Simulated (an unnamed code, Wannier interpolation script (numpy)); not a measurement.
# CuNi: Hall response under strain, part 2 of 2

Aim: follow the Hall conductivities of CuNi as the cell is strained.

unnamed code; PBE, plane waves, spinors with spin–orbit coupling; Wannier interpolation.

So far, spin Hall conductivity: step 4 (sums over the zone) 1336.

### Step 7. Berry-phase sums

Level of this step: Wannier interpolation of PBE plane-wave DFT on spinors with spin-orbit coupling, norm-conserving fully relativistic potentials; rigid bands, intrinsic parts; majority spin along the axis (Wannier interpolation script (numpy)).

The script again builds its own model from the overlaps and sums it.

File berry.in:

```
seed = w
model = projections
fermi_energy = 18.50477
temperature = 200
threads = 2
electrons = 21
moments = 0.000 -0.000 -0.009  -0.000 -0.000 0.257
meshes = 18 18 9  30 30 15  48 48 24
reduce_mesh = true
outer_window = 9.04 66.09
frozen_window = 9.04 21.50
subspace_iterations = 15
spread_steps = 150
start = atomic
broadening = 0.1
plane = -0.5 -0.0 -0.5  1 0 0  0 0 1
plane_points = 61
node_window = 0.2
node_mesh = 14
tight_binding_limit = true
bands_file = bands.tsv
path = 0 0 0  -0.5 0.5 0  -0.34748537 0.65251463 0  0.34748537 0.34748537 0  0 0 0  0 0 0.5
check_window = 1.5
```

Launch:

```bash
> python berry.py berry.in
```

Numbers of over 12 decimals in the logs are rounded to 6 here.

Log:

```text
Wannier interpolation of Berry-phase quantities

 bands 86, functions 36, k-points 108 (6 6 3), neighbours 8
 states in the outer window: 54 to 69; frozen: 20 to 24
 subspace: Omega_I = 18.4087 A^2 after 15 iterations; least singular value of the projections 6.41e-02; spread descent 17 steps; share on the trial orbitals 0.9907
 total spread 29.9667 A^2
   n      centre (A)                     spread (A^2)
   1    1.2745    0.0000    2.1079     1.2229
   2    1.2745    0.0000    2.1079     1.2227
   3    1.2745    0.0000    2.1079     1.3813
   4    1.2745    0.0000    2.1079     1.3809
   5    1.2745    0.0000    2.1079     1.3769
   6    1.2745    0.0000    2.1079     1.3755
[...]
sums are averaged over 8 operations of the point group (4 with time reversal)
 Fermi level of the model for 21 electrons at 200 K: 18.4963 eV (-8 meV from the typed one)

 bands on the path within 1.5 eV of the Fermi level: miss against the run's own, r.m.s. 10.3 meV, largest 91 meV (1130 levels)
 model ready after 10 s

 anomalous Hall conductivity at the Fermi level (S/cm)
   mesh            T = 0: yz          zx          xy    |  T: yz          zx          xy       seconds   points summed
   18   18    9          0.0         0.0       279.6  |         0.0         0.0       269.5       3.8      2916
   30   30   15          0.0         0.0       256.1  |         0.0         0.0       295.4       3.8      2916
   48   48   24          0.0         0.0       317.9  |         0.0         0.0       311.4      13.8     11340
 mesh 18 18 9: spin Hall z:xy x:yz y:zx     647.8     604.0     631.1; orbital     115.3   -1919.7   -1555.5; Nernst   0.000   0.000  -0.169
 mesh 30 30 15: spin Hall z:xy x:yz y:zx     813.1     576.9     778.6; orbital     349.4   -1959.4   -1576.1; Nernst   0.000   0.000   0.382
 mesh 48 48 24: spin Hall z:xy x:yz y:zx     716.5     743.6     803.2; orbital     155.0   -2648.8   -1531.0; Nernst   0.000   0.000  -0.289
 without the off-diagonal position elements, mesh 30 30 15, at T:         0.0         0.0       300.0
 largest part removed by the averaging on the shifted mesh 18 18 9 (noise of model and mesh): ahc 29, shc 133, ohc 428

 at the Fermi level, T = 200 K: states below 21.008, density of states 1.647 /eV a cell
 anomalous Nernst conductivity yz zx xy (A/(m K)):     0.000     0.000    -0.289
 plasma energies xx yy zz (eV):    6.013    6.264    4.946
 spin moment of the model (muB):    0.000    0.000    0.208
 orbital moment about the atoms (muB):   0.0000   0.0000   0.0297
 spin Hall conductivity ((hbar/e) S/cm); rows current, columns field
   x         0.0        0.0        0.0
             0.0        0.0      743.6
             0.0     -722.0        0.0
   y         0.0        0.0     -478.9
             0.0        0.0        0.0
           803.2        0.0        0.0
   z         0.0      716.5        0.0
          -733.8        0.0        0.0
             0.0        0.0        0.0
 orbital (atom-centred) Hall conductivity ((hbar/e) S/cm); rows current, columns field
   x         0.0        0.0        0.0
             0.0        0.0    -2648.8
             0.0     1473.0        0.0
   y         0.0        0.0     3568.5
             0.0        0.0        0.0
         -1531.0        0.0        0.0
   z         0.0      155.0        0.0
         -1029.6        0.0        0.0
             0.0        0.0        0.0
[...]
curvature map on 61 x 61 points: largest |Omega| x y z (A^2)      392.6      201.9      133.4

 touching points of neighbouring bands within 0.2 eV: 24 found (5 s; the search isn't exhaustive)
    k (fractional)              lower band  E-EF (eV)  Chern number
   0.0100   0.4383  -0.5000       18      -0.128 line or unresolved
   0.4383   0.0100  -0.5000       18      -0.128 line or unresolved
   0.0164  -0.4298   0.5000       19      -0.059 line or unresolved
  -0.4298   0.0164   0.5000       19      -0.059 line or unresolved
   0.0142   0.0108   0.0000       22      -0.130 line or unresolved
  -0.4831  -0.0148  -0.5000       20       0.149 line or unresolved
  -0.0148  -0.4831  -0.5000       20       0.149 line or unresolved
  -0.3952   0.0072   0.0000       20      -0.181 line or unresolved
   0.0072  -0.3952   0.0000       20      -0.181 line or unresolved
   0.0091  -0.4071   0.0000       20      -0.070 line or unresolved
  -0.4071   0.0091   0.0000       20      -0.070 line or unresolved
   0.0401  -0.0147   0.0000       22      -0.102 line or unresolved
  -0.0147   0.0401   0.0000       22      -0.102 line or unresolved
  -0.0015   0.0270   0.0000       22      -0.122 line or unresolved
   0.0270  -0.0015   0.0000       22      -0.122 line or unresolved
  -0.0546   0.0338   0.0000       22      -0.064 line or unresolved
   0.0338  -0.0546   0.0000       22      -0.064 line or unresolved
  -0.3340   0.0326  -0.5000       23      -0.115 line or unresolved
   0.0326  -0.3340  -0.5000       23      -0.115 line or unresolved
   0.0114  -0.0370   0.0000       22      -0.108 line or unresolved
  -0.0370   0.0114   0.0000       22      -0.108 line or unresolved
  -0.0076  -0.0175   0.0000       22      -0.129 line or unresolved
  -0.0724  -0.2959  -0.5000       23       0.198 line or unresolved
  -0.2959  -0.0724  -0.5000       23       0.198 line or unresolved

 done after 44 s
```

It took 44 s on 2 threads of Arm Neoverse V2, shared host; peak memory 0.53 GiB; 69 s of CPU time.

The model follows the run's bands within 1.5 eV of the Fermi energy to 10 meV r.m.s. and 91 meV at worst, inside the 50 and 400 meV that were set as limits.

On the meshes from coarse to fine the Hall conductivity along the spin axis at 200 K reads 269, 295 and 311 S/cm. The last step changes it by about 5 %, in the same direction as the step before and not much less, so it is still drifting.

On the meshes from coarse to fine the spin Hall component z:xy at 200 K reads 648, 813 and 716 (hbar/e) S/cm. The last step changes it by about 13 %, so the sum is not converged.

### Step 8. Self-consistent run, the unnamed code

The cell is changed (volume strain -0.060, counted from the unstrained cell), and the chain is run anew.

Starting order: parallel moments, majority spin along (0.00, 0.00, 1.00).

The cell differs from the one that the last finished run ended in (a 2.406 → 2.381 Å, b 2.406 → 2.381 Å, c 4.216 → 4.049 Å).

File input.yaml:

```yaml
crystal:
  lattice:
    - [1.26087513, -2.01916761, 0.0]
    - [1.26087513, 2.01916761, 0.0]
    - [0.0, 0.0, 4.04877566]
  atoms:
    - { symbol: Cu, position: [0.5, 0.5, 0.5] }
    - { symbol: Ni, position: [0.0, 0.0, 0.0], spin: 1.0, spin_axis: [0.0, 0.0, 1.0] }
kpoints:
  mp_grid: { grid: [10, 10, 5] }
  band_path:
    path:
      - [0.0, 0.0, 0.0]
      - [-0.5, 0.5, 0.0]
      - [-0.3474853654, 0.6525146346, 0.0]
      - [0.3474853654, 0.3474853654, 0.0]
      - [0.0, 0.0, 0.0]
      - [0.0, 0.0, 0.5]
    npoints: 15
scf:
  occupations: { method: fermi_dirac, width: 0.05 }
  n_extra_bands: 17
  max_iter: 120
hamiltonian:
  xc: pbe
  pseudopotentials: { kind: nc_fr }
magnetization:
  noncollinear: true
  spin_orbit: true
basis:
  ecutwfc: 1070.0
output:
  write_bands: true
  eigenvalues: true
checkpoint:
  write: ck
```

Launch:

```bash
> dft run input.yaml --threads 2 --pin off --max-ram 5120MiB --backend cpu --events-out ev --progress --plain --runs-dir out
```

Log:

```text
[...]
Crystal: 2 atoms, lattice volume = 20.616 Å³
Basis set: ecut = 1070 eV, 1669 PW (Γ)
Bands: 54, of which v1, the nominal top of the filled ones, is band 37 counted from 1 (36 counted from 0)
Symmetry: 4 space group operations + 4 with time reversal
[...]
k-points: 93 of 500 (time reversal used)
[...]
k-point 0: bands = [... 33 lower, 18.9151, 19.0285, 19.0521, 19.5702, 19.7757, 19.8338, 20.0184, 25.3668, ... 13 higher]
  k-point 1: bands = [... 33 lower, 18.2747, 18.5137, 18.8769, 19.5516, 19.6755, 19.7552, 19.8686, 27.4165, ... 13 higher]
  k-point 2: bands = [... 33 lower, 18.2239, 18.4342, 18.8065, 19.3087, 19.5209, 19.5649, 19.7718, 31.5650, ... 13 higher]
  k-point 92: bands = [... 33 lower, 19.0647, 20.0601, 20.4162, 22.4737, 22.5050, 24.6135, 24.6285, 25.4203, ... 13 higher]
[key lines of the parts left out:]
SCF converged after 18 iterations
Magnetization: |M| = 0.2245 μB,  M = (+0.0000, -0.0000, +0.2245) μB
Free energy (F): -9722.759308 eV
Fermi energy:    19.997627 eV
```

Wall time 82 s (2 threads); peak memory 0.7 GiB; 2.7 min of CPU time.

Read from the output:

```
Fermi energy  : 20.00 eV
magnetization : 0.2245 μB
```

The largest moment ends at 0.24 μB, far under the largest typed one.

### Step 9. Wannier functions

The Wannier step is made anew for this run.

Trial orbitals: Cu 4s, Cu 4p, Cu 3d, Ni 4s, Ni 4p and Ni 3d (36 spinor functions). The windows are counted from the Fermi energy of the run before: outer to 48.0 eV above it, frozen to 3.0 eV.

input.yaml, the sections that differ from step 8:

```yaml
kpoints:
  mp_grid: { grid: [10, 10, 5] }
checkpoint:
  read: ck
  post_process_only: true
output:
  wannier:
    kmesh: [6, 6, 4]
    projections:
      - { species: Cu, l: s, shell: 4 }
      - { species: Cu, l: p, shell: 4 }
      - { species: Cu, l: d, shell: 3 }
      - { species: Ni, l: s, shell: 4 }
      - { species: Ni, l: p, shell: 4 }
      - { species: Ni, l: d, shell: 3 }
    seedname: w
    disentanglement: { window: [10.07, 68.0], frozen_window: [10.07, 23.0] }
# crystal, scf, hamiltonian, magnetization, basis: as in step 8
```

Log:

```text
[...]
Cu: the file doesn't list 4p, so it is added from the neutral free atom
Ni: the file doesn't list 4p, so it is added from the neutral free atom
[...]
Crystal: 2 atoms, lattice volume = 20.616 Å³
Basis set: ecut = 1070 eV, 1669 PW (Γ)
Bands: 54, of which v1, the nominal top of the filled ones, is band 37 counted from 1 (36 counted from 0)
Symmetry: 4 space group operations + 4 with time reversal
[...]
--- Band table (eV; the first three rows and the last of 93) ---
  k-point 0: bands = [... 33 lower, 18.9151, 19.0285, 19.0521, 19.5702, 19.7757, 19.8338, 20.0184, 25.3668, ... 13 higher]
  k-point 1: bands = [... 33 lower, 18.2747, 18.5137, 18.8769, 19.5516, 19.6755, 19.7552, 19.8686, 27.4165, ... 13 higher]
  k-point 2: bands = [... 33 lower, 18.2239, 18.4342, 18.8065, 19.3087, 19.5209, 19.5649, 19.7718, 31.5650, ... 13 higher]
  k-point 92: bands = [... 33 lower, 19.0647, 20.0601, 20.4162, 22.4737, 22.5050, 24.6135, 24.6285, 25.4203, ... 13 higher]
[key lines of the parts left out:]
Magnetization: |M| = 0.2245 μB,  M = (-0.0000, -0.0000, +0.2245) μB
Free energy (F): -9722.759308 eV
Fermi energy:    19.997627 eV
```

The job ended after 78 s (2 threads; peak memory 1 GiB).

The run warns that some states missed the solver's threshold; the test on the path below shows whether that reached the model.

The run wrote the overlaps, projections and energies for the next step.

### Step 10. Sums over the zone

The script again builds its own model from the overlaps and sums it.

File berry.in:

```
seed = w
model = projections
fermi_energy = 19.99763
temperature = 200
threads = 2
electrons = 21
moments = -0.000 0.000 -0.008  0.000 -0.000 0.240
meshes = 12 12 8  30 30 20  48 48 32
reduce_mesh = true
outer_window = 10.07 66.44
frozen_window = 10.07 23.00
subspace_iterations = 15
spread_steps = 150
start = atomic
broadening = 0.05
plane = -0.5 -0.0 -0.5  1 0 0  0 0 1
plane_points = 61
node_window = 0.2
node_mesh = 14
tight_binding_limit = true
bands_file = bands.tsv
path = 0 0 0  -0.5 0.5 0  -0.34748537 0.65251463 0  0.34748537 0.34748537 0  0 0 0  0 0 0.5
check_window = 1.5
```

Launch:

```bash
> python berry.py berry.in
```

Log:

```text
Wannier interpolation of Berry-phase quantities

 bands 84, functions 36, k-points 144 (6 6 4), neighbours 8
 states in the outer window: 52 to 67; frozen: 20 to 24
 subspace: Omega_I = 18.9435 A^2 after 15 iterations; least singular value of the projections 5.95e-02; spread descent 44 steps; share on the trial orbitals 0.9925
 total spread 30.7363 A^2
   n      centre (A)                     spread (A^2)
   1    1.2609    0.0000    2.0244     1.2256
   2    1.2609    0.0000    2.0244     1.2264
   3    1.2609    0.0000    2.0244     1.4691
   4    1.2609    0.0000    2.0244     1.4706
   5    1.2609    0.0000    2.0244     1.4528
   6    1.2609    0.0000    2.0244     1.4539
[...]
sums are averaged over 8 operations of the point group (4 with time reversal)
 Fermi level of the model for 21 electrons at 200 K: 19.9850 eV (-13 meV from the typed one)

 bands on the path within 1.5 eV of the Fermi level: miss against the run's own, r.m.s. 8.3 meV, largest 63 meV (1082 levels)
 model ready after 17 s

 anomalous Hall conductivity at the Fermi level (S/cm)
   mesh            T = 0: yz          zx          xy    |  T: yz          zx          xy       seconds   points summed
   12   12    8          0.0         0.0      -296.8  |         0.0         0.0      -309.5       1.5      1152
   30   30   20          0.0         0.0       209.3  |         0.0         0.0       120.3       4.8      3888
   48   48   32          0.0         0.0       312.5  |         0.0         0.0       245.8      18.0     15120
 mesh 12 12 8: spin Hall z:xy x:yz y:zx     763.3     885.8     288.3; orbital    -544.1   -2738.2   -1380.1; Nernst   0.000   0.000  -4.068
 mesh 30 30 20: spin Hall z:xy x:yz y:zx     761.0    1306.5     761.8; orbital     401.7    -672.9   -1402.9; Nernst   0.000   0.000   1.549
 mesh 48 48 32: spin Hall z:xy x:yz y:zx     755.2    1038.9     700.6; orbital     308.6   -1345.8   -1420.4; Nernst   0.000   0.000  -0.716
 without the off-diagonal position elements, mesh 30 30 20, at T:         0.0         0.0       124.2
 largest part removed by the averaging on the shifted mesh 12 12 8 (noise of model and mesh): ahc 300, shc 901, ohc 1967

 at the Fermi level, T = 200 K: states below 21.004, density of states 1.508 /eV a cell
 anomalous Nernst conductivity yz zx xy (A/(m K)):     0.000     0.000    -0.716
 plasma energies xx yy zz (eV):    6.241    6.212    5.182
 spin moment of the model (muB):    0.000    0.000    0.184
 orbital moment about the atoms (muB):   0.0000   0.0000   0.0233
 spin Hall conductivity ((hbar/e) S/cm); rows current, columns field
   x         0.0        0.0        0.0
             0.0        0.0     1038.9
             0.0     -851.8        0.0
   y         0.0        0.0     -375.7
             0.0        0.0        0.0
           700.6        0.0        0.0
   z         0.0      755.2        0.0
          -791.3        0.0        0.0
             0.0        0.0        0.0
 orbital (atom-centred) Hall conductivity ((hbar/e) S/cm); rows current, columns field
   x         0.0        0.0        0.0
             0.0        0.0    -1345.8
             0.0     1130.4        0.0
   y         0.0        0.0     3179.9
             0.0        0.0        0.0
         -1420.4        0.0        0.0
   z         0.0      308.6        0.0
          -729.2        0.0        0.0
             0.0        0.0        0.0
[...]
curvature map on 61 x 61 points: largest |Omega| x y z (A^2)       22.4       24.2      104.3

 touching points of neighbouring bands within 0.2 eV: 22 found (4 s; the search isn't exhaustive)
    k (fractional)              lower band  E-EF (eV)  Chern number
   0.3871   0.0054  -0.4940       22       0.099 line or unresolved
   0.0054   0.3871  -0.4940       22       0.099 line or unresolved
   0.0099   0.4521  -0.5000       18      -0.088 line or unresolved
   0.4521   0.0099  -0.5000       18      -0.088 line or unresolved
  -0.0074   0.3949   0.0000       20      -0.200 line or unresolved
   0.3949  -0.0074   0.0000       20      -0.200 line or unresolved
  -0.0768   0.3800  -0.5000       21      -0.088 line or unresolved
   0.3800  -0.0768  -0.5000       21      -0.088 line or unresolved
  -0.3391   0.0790  -0.5000       23      -0.112 line or unresolved
   0.0790  -0.3391  -0.5000       23      -0.112 line or unresolved
   0.0036   0.4208   0.0000       20       0.132 line or unresolved
   0.4208   0.0036   0.0000       20       0.132 line or unresolved
  -0.3999   0.0082   0.0000       20      -0.152 line or unresolved
   0.0082  -0.3999   0.0000       20      -0.152 line or unresolved
  -0.4181   0.0260  -0.5000       19      -0.081 line or unresolved
   0.0260  -0.4181   0.5000       19      -0.081 line or unresolved
   0.2325  -0.3407   0.5000       23       0.088 line or unresolved
  -0.3407   0.2325   0.5000       23       0.088 line or unresolved
   0.3482  -0.0505  -0.5000       23      -0.077 line or unresolved
  -0.0505   0.3482  -0.5000       23      -0.077 line or unresolved
  -0.5000  -0.5000  -0.1066       19      -0.197       -1
   0.5000   0.5000   0.1066       19      -0.197       +1

 done after 55 s
```

Run time: 55 s. Hardware: 2 threads; peak memory 0.66 GiB; 84 s of CPU time.

The model follows the run's bands within 1.5 eV of the Fermi energy to 8.3 meV r.m.s. and 63 meV at worst, inside the 50 and 400 meV that were set as limits.

On the meshes from coarse to fine the Hall conductivity along the spin axis at 200 K reads -310, 120 and 246 S/cm. The last step changes it by about 51 %, so the sum is not converged.

On the meshes from coarse to fine the spin Hall component z:xy at 200 K reads 763, 761 and 755 (hbar/e) S/cm. The last step changes it by under 1 %, so at the Fermi energy the sum has settled for this model.

### Step 11. The runs together

| run | spin Hall conductivity ((hbar/e) S/cm) | miss along the path near the Fermi energy, r.m.s. (eV) | core-minutes |
| --- | --- | --- | --- |
| unstrained | 1336 | 0.00806 | 8.8 |
| axial strain +0.020 | 716 | 0.0103 | 11 |
| volume strain -0.060 | 755 | 0.00832 | 7.2 |

The runs together, line z:xy. Table of spin Hall conductivity, z:xy by shift of the Fermi energy, zero at the neutral filling; values in (hbar/e) S/cm:

| shift of the Fermi energy (eV) | unstrained | axial strain +0.020 | volume strain -0.060 |
| --- | --- | --- | --- |
| -1.50 | -44.4 | 107 | 70.1 |
| -1.40 | 0.2 | 120 | 52.4 |
| -1.30 | -142 | 137 | -165 |
| -1.20 | -116 | 154 | 63.4 |
| -1.10 | 12.8 | 128 | -80.5 |
| -1.00 | -148 | -235 | -40.8 |
| -0.90 | -380 | -127 | 2.2 |
| -0.80 | 125 | 157 | 220 |
| -0.65 | -24.6 | 12.9 | 178 |
| -0.55 | -268 | 69 | -0.6 |
| -0.45 | 252 | 6.7 | 356 |
| -0.35 | 381 | 494 | 640 |
| -0.25 | 747 | 937 | 978 |
| -0.15 | 988 | 903 | 972 |
| -0.05 | 1294 | 838 | 763 |
| 0.00 | 1336 | 716 | 755 |
| 0.05 | 1164 | 652 | 708 |
| 0.15 | 694 | 652 | 776 |
| 0.25 | 461 | 690 | 622 |
| 0.35 | 301 | 406 | 401 |
| 0.45 | 229 | 313 | 285 |
| 0.55 | 180 | 199 | 216 |
| 0.65 | 155 | 158 | 176 |
| 0.80 | 150 | 127 | 201 |
| 0.90 | 125 | 126 | 131 |
| 1.00 | 112 | 110 | 116 |
| 1.10 | 100 | 97.9 | 105 |
| 1.20 | 92.1 | 89.8 | 103 |
| 1.30 | 91.4 | 92.4 | 114 |
| 1.40 | 207 | 137 | 122 |
| 1.50 | 131 | 87.4 | 92.7 |

The three components z:xy, x:yz and y:zx, in (ħ/e) S/cm:

| run | z:xy | x:yz | y:zx |
| --- | --- | --- | --- |
| unstrained | 1336 | 835 | 458 |
| axial strain +0.020 | 716 | 744 | 803 |
| volume strain -0.060 | 755 | 1039 | 701 |

### Step 12. Outcome

```yaml
spin_hall_conductivity_z_xy_unstrained: 1336 (hbar/e) S/cm, in doubt
spin_hall_conductivity_z_xy_axial_strain_plus_0p020: 716 (hbar/e) S/cm, in doubt
spin_hall_conductivity_z_xy_volume_strain_minus_0p060: 755 (hbar/e) S/cm, in doubt
```

**Reading.** The component that moves most, z:xy, spans 716 to 1336 (ħ/e) S/cm over the 3 runs whose values stand. Atoms moved with the cell and were not relaxed. At axial strain -0.020 and volume strain +0.060 the moments fell under 0.15 μB, and no Hall sum was made. In doubt for unstrained: the spin Hall value (not converged in the mesh). In doubt for axial strain +0.020: the spin Hall value (not converged in the mesh). In doubt for volume strain -0.060: the Hall value (not converged in the mesh; on the coarsest mesh the averaging over the point group removed a part that isn't small against it) and the spin Hall value (on the coarsest mesh the averaging over the point group removed a part that isn't small against it). The net moments of the self-consistent runs, an atom, are 0.00 μB (unstrained), 0.12 μB (axial strain +0.020), 0.00 μB (axial strain -0.020), 0.11 μB (volume strain -0.060) and 0.00 μB (volume strain +0.060). Some of the Wannier steps also ran the program's own minimisation, which adds to their cost and isn't used in the sums. The runs did not all end in the same magnetic state: non-magnetic (unstrained), weakly magnetic (axial strain +0.020) and weakly magnetic (volume strain -0.060). Axial strain changes the main axis by the stated share at fixed volume. Only the intrinsic part is computed; wherever there are carriers, scattering adds side-jump and skew parts of either sign. The cell comes from a database of computed structures and need not be a phase that has been made.

[Logs and program files are shortened in this print: banners, set-up blocks, solver, clock and traceback lines can be left out without a mark of their own.]

[Logs are printed without paths, hosts, clocks, repeated set-up lines and the standing remarks that a program may print on its own settings, such as how far it seeks lower states.]

[Hosts, paths, dates, database ids (printed as entryN), source tags and the programs' standing remarks are cut or masked in the printed files.]

[Where a cell is said to come from a database of computed structures, the database is the Materials Project.]

[Lattice constants of own cells that a recipe calls measured were typed without a cited source.]
